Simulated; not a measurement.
# Fitting and testing ρ(T) of LaSi3Ir (I4mm)

Can the computed ρ(T) of LaSi3Ir (I4mm) be held by the Bloch–Grüneisen form, and does the fit predict a row it has not seen?

The resistivities were computed with an electronic-structure code (DFT PBEsol, scalar-relativistic, plane waves, PAW) from the linearised Boltzmann equation with harmonic phonons, on q 4×4×4, k 12×12×12, scattering 20×20×20; the fit below is done by hand on them.

**1. What is given**

The structure is tetragonal, space group I4mm (No. 107). Conventional cell: a = 4.255 Å, b = 4.255 Å, c = 9.812 Å, α = 90.00°, β = 90.00°, γ = 90.00°. La on site a is surrounded by 12 Si at 3.13 to 3.35 Å and 5 Ir at 3.37 to 3.39 Å. Around Si on site b lie 2 Ir at 2.38 Å and 6 Si at 2.59 to 3.01 Å and 4 La at 3.15 to 3.35 Å. Si on site a has 1 Ir at 2.37 Å and 4 Si at 2.59 Å and 4 La at 3.13 Å as nearest neighbours. Ir on site a is surrounded by 5 Si at 2.37 to 2.38 Å and 5 La at 3.37 to 3.39 Å.

This is the relaxed cell of the run, from steps not shown here.

The mean resistivity of the three axes from 50 to 800 K, with one row held back; the colder rows stay outside the fit and test it at the end:

```
T (K)  ρ (μΩ cm)
   50     0.8920
   80      2.925
  100      4.667
  150      9.672
  200      14.88
  273          ?
  300      24.94
  400      34.56
  500      43.95
  600      53.22
  800      71.44
```

No spin–orbit coupling, which matters for Ir.

**2. The fit**

Bloch and Grüneisen's form is ρ(T) = A (T/Θ)⁵ J₅(Θ/T), with J₅(z) the integral of x⁵/((eˣ − 1)(1 − e⁻ˣ)) from 0 to z. It goes as T⁵ far below Θ and as A T/(4Θ) far above. For a trial Θ the best A is the geometric mean of ρ/[(T/Θ)⁵ J₅] over the rows, and the scatter of that ratio measures the fit:

```
Θ (K)  A (μΩ cm)  scatter (%)
  192      54.10         29.2
  256      79.45         16.1
  288      94.37          9.6
  320      111.0          6.0
  352      129.7          9.9
  400      161.8         20.4
  480      228.2         39.0
```

The scatter is least at Θ = 320 K, with A = 111.0 μΩ cm (6.0 % r.m.s.).

```
T (K)  computed     fit
   50    0.8920  0.8102
   80     2.925   3.198
  100     4.667   5.162
  150     9.672   10.21
  200     14.88   15.10
  300     24.94   24.45
  400     34.56   33.50
  500     43.95   42.41
  600     53.22   51.24
  800     71.44   68.79
```

**3. The row held back**

At T = 273 K, Θ/T = 1.172, J₅ = 0.4377 and (T/Θ)⁵ = 0.4519, so the fit gives 21.97 μΩ cm. The computed value is 22.28 μΩ cm: the fit is off by -1.41 %. Outside its range, at 20 K, it gives 0.0132 against 0.0244 μΩ cm computed, 0.54 times that; at that temperature the run's own test moves by 2 % between meshes in the component that moves most. Among the rows used, the largest miss is +10.6 %, at 100 K.

**4. What the two numbers mean**

Θ = 320 K is 1.27 times ħω_log/k_B (253 K) and 0.51 of the highest phonon frequency (624 K). The high-temperature slope of the fit, A/(4Θ), is 0.0868 μΩ cm/K. The same slope from the run's transport coupling and plasma energy, 2π k_B λ_tr/(ħ ε₀ ω_p²) with λ_tr = 0.370, 0.370, 0.344 (xx, yy, zz) and ħω_p = 3.97, 3.97, 3.91 (xx, yy, zz) eV, is 0.0931 μΩ cm/K in the mean of the axes, +7.3 % from it. For comparison, the computed rows rise by 0.0911 μΩ cm/K between the two hottest.

**5. Results**

| Property | Result |
| --- | --- |
| Θ | 320 K |
| A | 111.0 μΩ cm |
| scatter of the fit | 6.0 % |
| held-back row at 273 K, fit against computed | 21.97 against 22.28 μΩ cm |

**Reading.** Two numbers, Θ = 320 K and A = 111 μΩ cm, hold the computed ρ(T) from 50 to 800 K within 6.01 % r.m.s. and predict the held-back row within 1.41 %. At 20 K, outside the rows fitted, it gives 0.54 times the computed value. The misses are not random: the largest is +10.6 %, at 100 K. So large a scatter means that the form does not describe this metal. By the run's own test the resistivity at 300 K moves by 7 % between its two finest scattering meshes, in the component that moves most. Spin–orbit coupling is left out. The fit describes the calculation: impurities, thermal expansion, changes of phase and anharmonicity are in neither.

Measured cost: 4.3 min on 1 × NVIDIA GB200 with 16 threads of Arm Neoverse V2, shared host (DFPT phonons and electron-phonon coupling, PBEsol, LaSi3Ir, 5 atoms, k-mesh 12×12×12, cutoff 420 eV, q-mesh 4×4×4, dense mesh 20×20×20).

[Logs are printed without paths, hosts, clocks, repeated set-up lines and the standing remarks that a program may print on its own settings, such as how far it seeks lower states.]

[Hosts, paths, dates, database ids (printed as entryN), source tags and the programs' standing remarks are cut or masked in the printed files.]
